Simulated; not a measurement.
# AlN (F-43m): least direct gap against volume

The cell of AlN (F-43m) is scaled evenly and the response computed anew at each volume, on one mesh.

It takes space group F-43m (No. 216, cubic). Conventional cell: a = 4.368 Å, b = 4.368 Å, c = 4.368 Å, α = 90.00°, β = 90.00°, γ = 90.00°. Al on site a has 4 N at 1.89 Å as nearest neighbours. Around N on site d lie 4 Al at 1.89 Å.

Method: PBE, independent particles, k-mesh 10×10×10 with interpolation inside its cells, Gaussian parameter 0.1 eV.

Launch of the response step: `dft run input.yaml --threads 4 --pin off --max-ram 8192MiB --backend cpu --events-out ev --progress --plain --runs-dir out`. The series took 13 s in all, on 4 threads of Intel(R) Xeon(R) Platinum 8488C (Sapphire Rapids), with other jobs on the host.

```tsv
V/V₀	V (Å³, primitive cell)	least direct gap (eV)
0.94	19.58	4.742
0.96	20.00	4.550
0.98	20.42	4.365
1.00	20.83	4.186
1.02	21.25	?
1.04	21.67	3.845
1.06	22.08	3.682
```

For small changes the quantity should be close to linear in ln V.

Working, on the rows shown:

| x = ln(V/V₀) | y = least direct gap |
| --- | --- |
| -0.0618754 | 4.742 |
| -0.040822 | 4.55 |
| -0.0202027 | 4.365 |
| 0 | 4.186 |
| 0.0392207 | 3.845 |
| 0.0582689 | 3.682 |

Means: x̄ = -0.0042351, ȳ = 4.2283. Σ(x − x̄)(y − ȳ) = -0.09454, Σ(x − x̄)² = 0.01073. Slope = -0.09454 / 0.01073 = -8.812; intercept = ȳ − slope · x̄ = 4.191. The line misses the rows shown by at most 0.0057 eV.

Q: Predict the last column of the withheld row from the fit.

A: At x = 0.019803 the line gives y = 4.0165 eV. The run gave 4.013 eV, so the interpolation is off by 0.0035 eV, 0.3 % of the range in the table.

Between the rows on either side of x = 0 the slope is (4.013 − 4.365) / (0.019803 − (-0.020203)) = -8.799. That is a volume deformation potential of -8.8 eV: the least direct gap on this mesh widens by 88 meV for each per cent of compression. PBE gaps are as a rule too small.

[Logs are printed without paths, hosts, clocks, repeated set-up lines and the standing remarks that a program may print on its own settings, such as how far it seeks lower states.]
